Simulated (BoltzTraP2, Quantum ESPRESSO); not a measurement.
# Band extrema and thermoelectric coefficients of ZrSe2, part 2 of 5

Aim: where do the bands of ZrSe2 have their extrema, how heavy are electrons and holes, and what Seebeck coefficient follows?

Quantum ESPRESSO 7.5; DFT PBE, scalar-relativistic, plane waves, PseudoDojo norm-conserving pseudopotentials.

So far, gap on the ground-state mesh (eV): step 2 (a first look on a coarse mesh) 0.361.

The database entry behind the starting cell differs from later determinations by our own check (c about 0.8 % long), so it need not match the best structure at ambient conditions.

## 3. Ground state

The self-consistent density of the unstrained cell, on which its band runs build.

scf.in reads:

```
 &control
    calculation='scf',
    prefix='x',
    outdir='./tmp',
    pseudo_dir='./pseudo',
    tprnfor=.true.,
    tstress=.true.,
 /
 &system
    ibrav=0,
    nat=3,
    ntyp=2,
    ecutwfc=86.0,
    occupations='fixed',
    nbnd=24,
 /
 &electrons
    conv_thr=1.0d-12,
    mixing_beta=0.7,
    electron_maxstep=100,
 /
ATOMIC_SPECIES
 Zr     91.2240  Zr.upf
 Se     78.9710  Se.upf
CELL_PARAMETERS angstrom
     3.798000000    0.000000000    0.000000000
    -1.899000000    3.289164000    0.000000000
     0.000000000    0.000000000    6.192000000
ATOMIC_POSITIONS crystal
 Zr     0.000000000   0.000000000   0.000000000
 Se     0.333333000   0.666667000   0.250000000
 Se     0.666667000   0.333333000   0.750000000
K_POINTS automatic
 12 12 6 0 0 0
```

The run is started by

```console
$ OMP_NUM_THREADS=1 mpirun -n 8 pw.x -nk 8 -in scf.in > scf.out
```

What it wrote:

```text
[banner, memory and clock lines left out]
Program PWSCF v.7.5

     Message from routine setup:
     using ibrav=0 with symmetry is DISCOURAGED, use correct ibrav instead

     G-vector sticks info

     bravais-lattice index     =            0
     lattice parameter (alat)  =       7.1772  a.u.
     unit-cell volume          =     521.9970 (a.u.)^3
     number of atoms/cell      =            3
     number of atomic types    =            2
     number of electrons       =        44.00
     number of Kohn-Sham states=           24
     kinetic-energy cutoff     =      86.0000  Ry
     charge density cutoff     =     344.0000  Ry
     scf convergence threshold =      1.0E-12
     mixing beta               =       0.7000
     number of iterations used =            8  plain     mixing
     Exchange-correlation= PBE
                           (   1   4   3   4   0   0   0)

     celldm(1)=   7.177180  celldm(2)=   0.000000  celldm(3)=   0.000000
     celldm(4)=   0.000000  celldm(5)=   0.000000  celldm(6)=   0.000000

     crystal axes: (cart. coord. in units of alat)
               a(1) = (   1.000000   0.000000   0.000000 )
               a(2) = (  -0.500000   0.866025   0.000000 )
               a(3) = (   0.000000   0.000000   1.630332 )

     reciprocal axes: (cart. coord. in units 2 pi/alat)
               b(1) = (  1.000000  0.577350 -0.000000 )
               b(2) = (  0.000000  1.154701  0.000000 )
               b(3) = (  0.000000 -0.000000  0.613372 )

     PseudoPot. # 1 for Zr read from file:
     ./pseudo/Zr.upf
     Pseudo is Norm-conserving + core correction, Zval = 12.0
     Using radial grid of 1622 points,  6 beta functions with:
                l(1) =   0
                l(2) =   0
                l(3) =   1
                l(4) =   1
                l(5) =   2
                l(6) =   2

     PseudoPot. # 2 for Se read from file:
     ./pseudo/Se.upf
     Pseudo is Norm-conserving + core correction, Zval = 16.0
     Using radial grid of 1214 points,  6 beta functions with:
                l(1) =   0
                l(2) =   0
                l(3) =   1
                l(4) =   1
                l(5) =   2
                l(6) =   2

     atomic species   valence    mass     pseudopotential
     Zr               12.00    91.22400     Zr( 1.00)
     Se               16.00    78.97100     Se( 1.00)

     12 Sym. Ops., with inversion, found

   Cartesian axes

     site n.     atom                  positions (alat units)
         1        Zr     tau(   1) = (   0.0000000   0.0000000   0.0000000  )
         2        Se     tau(   2) = (  -0.0000005   0.5773505   0.4075829  )
         3        Se     tau(   3) = (   0.5000005   0.2886748   1.2227488  )

     number of k points=   100

     Number of k-points >= 100: set verbosity='high' to print them.

     Dense  grid:    56217 G-vectors     FFT dimensions: (  45,  45,  72)

     Initial potential from superposition of free atoms

     starting charge      43.9975, renormalised to      44.0000
     Starting wfcs are   28 randomized atomic wfcs

     per-process dynamical memory:    72.8 Mb

     Self-consistent Calculation

     iteration #  1     ecut=    86.00 Ry     beta= 0.70
     Davidson diagonalization with overlap
     ethr =  1.00E-02,  avg # of iterations =  2.0

     Threshold (ethr) on eigenvalues was too large:
     Diagonalizing with lowered threshold

     Davidson diagonalization with overlap
     ethr =  2.70E-04,  avg # of iterations =  2.6

     total energy              =    -586.44120493 Ry
     estimated scf accuracy    <       0.11889661 Ry

     iteration #  2     ecut=    86.00 Ry     beta= 0.70
     Davidson diagonalization with overlap
     ethr =  2.70E-04,  avg # of iterations =  5.0

     total energy              =    -586.42807862 Ry
     estimated scf accuracy    <       0.20006396 Ry

     iteration #  3     ecut=    86.00 Ry     beta= 0.70
     Davidson diagonalization with overlap
     ethr =  2.70E-04,  avg # of iterations =  3.9

     total energy              =    -586.47741801 Ry
     estimated scf accuracy    <       0.03860252 Ry

     iteration #  4     ecut=    86.00 Ry     beta= 0.70
     Davidson diagonalization with overlap
     ethr =  8.77E-05,  avg # of iterations =  2.0

     total energy              =    -586.48186735 Ry
     estimated scf accuracy    <       0.00276235 Ry

     iteration #  5     ecut=    86.00 Ry     beta= 0.70
     Davidson diagonalization with overlap
     ethr =  6.28E-06,  avg # of iterations =  4.8

     total energy              =    -586.48270798 Ry
     estimated scf accuracy    <       0.00027645 Ry

     iteration #  6     ecut=    86.00 Ry     beta= 0.70
     Davidson diagonalization with overlap
     ethr =  6.28E-07,  avg # of iterations =  2.8

     total energy              =    -586.48274732 Ry
     estimated scf accuracy    <       0.00000938 Ry

     iteration #  7     ecut=    86.00 Ry     beta= 0.70
     Davidson diagonalization with overlap
     ethr =  2.13E-08,  avg # of iterations =  5.6

     total energy              =    -586.48275458 Ry
     estimated scf accuracy    <       0.00001253 Ry

     iteration #  8     ecut=    86.00 Ry     beta= 0.70
     Davidson diagonalization with overlap
     ethr =  2.13E-08,  avg # of iterations =  2.0

     total energy              =    -586.48275445 Ry
     estimated scf accuracy    <       0.00000259 Ry

     iteration #  9     ecut=    86.00 Ry     beta= 0.70
     Davidson diagonalization with overlap
     ethr =  5.88E-09,  avg # of iterations =  4.6

     total energy              =    -586.48275504 Ry
     estimated scf accuracy    <       0.00000004 Ry

     iteration # 10     ecut=    86.00 Ry     beta= 0.70
     Davidson diagonalization with overlap
     ethr =  9.86E-11,  avg # of iterations =  4.3

     total energy              =    -586.48275504 Ry
     estimated scf accuracy    <       0.00000005 Ry

     iteration # 11     ecut=    86.00 Ry     beta= 0.70
     Davidson diagonalization with overlap
     ethr =  9.86E-11,  avg # of iterations =  2.8

     total energy              =    -586.48275504 Ry
     estimated scf accuracy    <          1.5E-09 Ry

     iteration # 12     ecut=    86.00 Ry     beta= 0.70
     Davidson diagonalization with overlap
     ethr =  3.38E-12,  avg # of iterations =  5.2

     total energy              =    -586.48275504 Ry
     estimated scf accuracy    <          4.7E-10 Ry

     iteration # 13     ecut=    86.00 Ry     beta= 0.70
     Davidson diagonalization with overlap
     ethr =  1.07E-12,  avg # of iterations =  2.0

     total energy              =    -586.48275504 Ry
     estimated scf accuracy    <          5.7E-11 Ry

     iteration # 14     ecut=    86.00 Ry     beta= 0.70
     Davidson diagonalization with overlap
     ethr =  1.30E-13,  avg # of iterations =  5.1

     total energy              =    -586.48275504 Ry
     estimated scf accuracy    <          2.6E-11 Ry

     iteration # 15     ecut=    86.00 Ry     beta= 0.70
     Davidson diagonalization with overlap
     ethr =  1.00E-13,  avg # of iterations =  2.0

     total energy              =    -586.48275504 Ry
     estimated scf accuracy    <          3.2E-12 Ry

     iteration # 16     ecut=    86.00 Ry     beta= 0.70
     Davidson diagonalization with overlap
     ethr =  1.00E-13,  avg # of iterations =  1.1

     End of self-consistent calculation

     Number of k-points >= 100: set verbosity='high' to print the bands.

     highest occupied, lowest unoccupied level (ev):     9.0955    9.4653

!    total energy              =    -586.48275504 Ry
     estimated scf accuracy    <          5.2E-14 Ry

     The total energy is the sum of the following terms:
     one-electron contribution =    -323.38303084 Ry
     hartree contribution      =     171.57404495 Ry
     xc contribution           =    -116.91696146 Ry
     ewald contribution        =    -317.75680769 Ry

     convergence has been achieved in  16 iterations

     Forces acting on atoms (cartesian axes, Ry/au):

     atom    1 type  1   force =     0.00000000    0.00000000    0.00000000
     atom    2 type  2   force =    -0.00000000   -0.00000000    0.01130727
     atom    3 type  2   force =    -0.00000000   -0.00000000   -0.01130727

     Total force =     0.015991     Total SCF correction =     0.000001

     Computing stress (Cartesian axis) and pressure

          total   stress  (Ry/bohr**3)                   (kbar)     P=       19.42
   0.00009239  -0.00000000  -0.00000000           13.59       -0.00       -0.00
  -0.00000000   0.00009239  -0.00000000           -0.00       13.59       -0.00
  -0.00000000  -0.00000000   0.00021120           -0.00       -0.00       31.07

     XML data file, charge density, pseudopotentials, collected wavefunctions
```

Elapsed: 78 s, on 8 MPI ranks of AMD EPYC 7R43, shared host; peak memory 0.13 GiB.

This step gave:

| Item | Value |
| --- | --- |
| free energy | -7979.5044 eV |
| energy per atom | -2659.8348 eV |
| pressure | 1.942 GPa |
| gap on the ground-state mesh | 0.3698 eV |

Force by atom:

| atom | x (eV/Å) | y (eV/Å) | z (eV/Å) | size |
| --- | --- | --- | --- | --- |
| Zr1 | 0.000 | 0.000 | 0.000 | 0.000 |
| Se2 | 0.000 | 0.000 | 0.291 | 0.291 |
| Se3 | 0.000 | 0.000 | -0.291 | 0.291 |

At this level the gap is 0.37 eV on the k-mesh of the self-consistent run, which can miss the band edges.

## 4. Bands over the whole zone

A mesh of 18×18×10 points at fixed density shows where the extrema lie and feeds the interpolation.

nscf.in, as its differences from scf.in of step 3:

```diff
@@ -1,3 +1,4 @@
  &control
-    calculation='scf',
+  verbosity = 'high'
+    calculation='nscf',
     prefix='x',
@@ -5,6 +6,5 @@
     pseudo_dir='./pseudo',
-    tprnfor=.true.,
-    tstress=.true.,
  /
  &system
+  nbnd = 31
     ibrav=0,
@@ -14,5 +14,6 @@
     occupations='fixed',
-    nbnd=24,
  /
  &electrons
+  diago_full_acc = .true.
+  diago_thr_init = 1.0d-9
     conv_thr=1.0d-12,
@@ -33,2 +34,2 @@
 K_POINTS automatic
- 12 12 6 0 0 0
+ 18 18 10 0 0 0
```

The run is started by

```console
$ OMP_NUM_THREADS=1 mpirun -n 8 pw.x -nk 8 -in nscf.in > nscf.out
```

What it wrote:

```text
[banner, memory and clock lines left out]
Program PWSCF v.7.5

     Atomic positions and unit cell read from directory:
     ./tmp/x.save/

     Message from routine setup:
     using ibrav=0 with symmetry is DISCOURAGED, use correct ibrav instead

     G-vector sticks info

     bravais-lattice index     =            0
     lattice parameter (alat)  =       7.1772  a.u.
     unit-cell volume          =     521.9970 (a.u.)^3
     number of atoms/cell      =            3
     number of atomic types    =            2
     number of electrons       =        44.00
     number of Kohn-Sham states=           31
     kinetic-energy cutoff     =      86.0000  Ry
     charge density cutoff     =     344.0000  Ry
     Exchange-correlation= PBE
                           (   1   4   3   4   0   0   0)

     celldm(1)=   7.177180  celldm(2)=   0.000000  celldm(3)=   0.000000
     celldm(4)=   0.000000  celldm(5)=   0.000000  celldm(6)=   0.000000

     crystal axes: (cart. coord. in units of alat)
               a(1) = (   1.000000   0.000000   0.000000 )
               a(2) = (  -0.500000   0.866025   0.000000 )
               a(3) = (   0.000000   0.000000   1.630332 )

     reciprocal axes: (cart. coord. in units 2 pi/alat)
               b(1) = (  1.000000  0.577350 -0.000000 )
               b(2) = (  0.000000  1.154701  0.000000 )
               b(3) = (  0.000000 -0.000000  0.613372 )

     PseudoPot. # 1 for Zr read from file:
     ./pseudo/Zr.upf
     Pseudo is Norm-conserving + core correction, Zval = 12.0
     Using radial grid of 1622 points,  6 beta functions with:
                l(1) =   0
                l(2) =   0
                l(3) =   1
                l(4) =   1
                l(5) =   2
                l(6) =   2

     PseudoPot. # 2 for Se read from file:
     ./pseudo/Se.upf
     Pseudo is Norm-conserving + core correction, Zval = 16.0
     Using radial grid of 1214 points,  6 beta functions with:
                l(1) =   0
                l(2) =   0
                l(3) =   1
                l(4) =   1
                l(5) =   2
                l(6) =   2

     atomic species   valence    mass     pseudopotential
     Zr               12.00    91.22400     Zr( 1.00)
     Se               16.00    78.97100     Se( 1.00)

     12 Sym. Ops., with inversion, found

   Cartesian axes

     site n.     atom                  positions (alat units)
         1        Zr     tau(   1) = (   0.0000000   0.0000000   0.0000000  )
         2        Se     tau(   2) = (  -0.0000005   0.5773505   0.4075829  )
         3        Se     tau(   3) = (   0.5000005   0.2886748   1.2227488  )

   Crystallographic axes

     site n.     atom                  positions (cryst. coord.)
         1        Zr     tau(   1) = (  0.0000000  0.0000000  0.0000000  )
         2        Se     tau(   2) = (  0.3333330  0.6666670  0.2500000  )
         3        Se     tau(   3) = (  0.6666670  0.3333330  0.7500000  )

     number of k points=   330
                       cart. coord. in units 2pi/alat
        k(    1) = (   0.0000000   0.0000000   0.0000000), wk =   0.0006173
        k(    2) = (   0.0000000   0.0000000   0.0613372), wk =   0.0012346
        k(    3) = (   0.0000000   0.0000000   0.1226744), wk =   0.0012346
        k(    4) = (   0.0000000   0.0000000   0.1840116), wk =   0.0012346
        k(    5) = (   0.0000000   0.0000000   0.2453488), wk =   0.0012346
        k(    6) = (   0.0000000   0.0000000  -0.3066860), wk =   0.0006173
        [...]

                       cryst. coord.
        k(    1) = (   0.0000000   0.0000000   0.0000000), wk =   0.0006173
        k(    2) = (   0.0000000   0.0000000   0.1000000), wk =   0.0012346
        k(    3) = (   0.0000000   0.0000000   0.2000000), wk =   0.0012346
        k(    4) = (   0.0000000   0.0000000   0.3000000), wk =   0.0012346
        k(    5) = (   0.0000000   0.0000000   0.4000000), wk =   0.0012346
        k(    6) = (   0.0000000   0.0000000  -0.5000000), wk =   0.0006173
        [...]

     Dense  grid:    56217 G-vectors     FFT dimensions: (  45,  45,  72)

     Dynamical RAM for                 wfc:       3.33 MB

     Dynamical RAM for     wfc (w. buffer):       3.33 MB

     Dynamical RAM for           str. fact:       1.72 MB

     Dynamical RAM for           local pot:       0.00 MB

     Dynamical RAM for          nlocal pot:       5.79 MB

     Dynamical RAM for                qrad:       2.98 MB

     Dynamical RAM for          rho,v,vnew:       5.91 MB

     Dynamical RAM for           G-vectors:       3.65 MB

     Dynamical RAM for          h,s,v(r/c):       0.18 MB

     Dynamical RAM for          <psi|beta>:       0.03 MB

     Dynamical RAM for                 psi:       6.65 MB

     Dynamical RAM for                hpsi:       6.65 MB

     Dynamical RAM for      wfcinit/wfcrot:       6.67 MB

     The potential is recalculated from file :
     ./tmp/x.save/charge-density

     Starting wfcs are   28 randomized atomic wfcs +    3 random wfcs

     Band Structure Calculation
     Davidson diagonalization with overlap

     Computing kpt #:     1  of    42 on this pool

     Computing kpt #:     2  of    42 on this pool

     Computing kpt #:     3  of    42 on this pool

     Computing kpt #:     4  of    42 on this pool

     Computing kpt #:     5  of    42 on this pool

     Computing kpt #:     6  of    42 on this pool

     Computing kpt #:     7  of    42 on this pool

     Computing kpt #:     8  of    42 on this pool

     Computing kpt #:     9  of    42 on this pool

     Computing kpt #:    10  of    42 on this pool

     Computing kpt #:    11  of    42 on this pool

     Computing kpt #:    12  of    42 on this pool

     Computing kpt #:    13  of    42 on this pool

     Computing kpt #:    14  of    42 on this pool

     Computing kpt #:    15  of    42 on this pool

     Computing kpt #:    16  of    42 on this pool

[...]
Computing kpt #:    35  of    42 on this pool

     Computing kpt #:    36  of    42 on this pool

     Computing kpt #:    37  of    42 on this pool

     Computing kpt #:    38  of    42 on this pool

     Computing kpt #:    39  of    42 on this pool

     Computing kpt #:    40  of    42 on this pool

     Computing kpt #:    41  of    42 on this pool

     Computing kpt #:    42  of    42 on this pool

     ethr =  1.00E-09,  avg # of iterations = 34.1

     End of band structure calculation

          k = 0.0000 0.0000 0.0000 (  7043 PWs)   bands (ev):

   -40.3885 -37.8831 -37.8831 -37.8830 -37.8830 -37.8731 -37.8731 -37.8727
   -37.8727 -37.8682 -37.8680 -18.4395 -18.3303 -18.3303  -4.1303  -2.8749
     4.4217   6.3595   6.3595   9.0343   9.0344   9.0937  10.1422  10.1422
    10.6770  13.4233  13.4233  13.8322  14.1562  18.0659  18.0659

          k = 0.0000 0.0000 0.0613 (  7049 PWs)   bands (ev):

   -40.3885 -37.8831 -37.8831 -37.8830 -37.8830 -37.8731 -37.8731 -37.8727
   -37.8727 -37.8682 -37.8680 -18.4395 -18.3303 -18.3303  -4.1120  -2.9041
     4.4938   6.3638   6.3638   8.8745   9.0181   9.0182  10.1397  10.1397
    10.7624  13.4588  13.4589  13.9810  14.2005  18.0889  18.0889

          k = 0.0000 0.0000 0.1227 (  7031 PWs)   bands (ev):

   -40.3885 -37.8832 -37.8832 -37.8829 -37.8829 -37.8731 -37.8731 -37.8727
   -37.8727 -37.8682 -37.8680 -18.4396 -18.3303 -18.3303  -4.0597  -2.9844
     4.7005   6.3752   6.3752   8.3740   8.9763   8.9763  10.1330  10.1330
    10.9024  13.5534  13.5535  14.2650  14.4417  18.1440  18.1440

          k = 0.0000 0.0000 0.1840 (  7036 PWs)   bands (ev):

   -40.3885 -37.8832 -37.8832 -37.8829 -37.8829 -37.8731 -37.8731 -37.8728
   -37.8727 -37.8682 -37.8681 -18.4397 -18.3303 -18.3303  -3.9834  -3.0945
     5.0105   6.3896   6.3896   7.7937   8.9255   8.9255  10.1246  10.1246
    10.9980  13.6741  13.6741  14.4198  14.9989  18.1973  18.1973

     [... levels at further points cut ...]
          k =-0.2778 0.5453-0.2453 (  7030 PWs)   bands (ev):

   -40.3780 -37.8830 -37.8828 -37.8827 -37.8799 -37.8730 -37.8729 -37.8727
   -37.8725 -37.8678 -37.8677 -18.4731 -18.4362 -18.3901  -2.9960  -2.9020
     5.1830   5.3985   5.9392   6.6976   7.0502   7.2239  10.7444  11.2448
    11.5170  13.5460  14.1844  16.1543  16.8138  17.2109  18.0347

     highest occupied, lowest unoccupied level (ev):     9.0994    9.4653

     XML data file, pseudopotentials, collected wavefunctions
```

Run time: 90 s. Hardware: 8 MPI ranks; peak memory 0.08 GiB; 12 min of CPU time.

This step gave:

| Quantity | Value |
| --- | --- |
| gap on the band mesh | 0.3659 eV |

(Part 2 of 5 ends here.)

[Launcher and loader lines and one remark on files are left out of these logs.]

[Logs are printed without paths, hosts, clocks, repeated set-up lines and the standing remarks that a program may print on its own settings, such as how far it seeks lower states.]

[Hosts, paths, dates, database ids (printed as entryN), source tags and the programs' standing remarks are cut or masked in the printed files.]
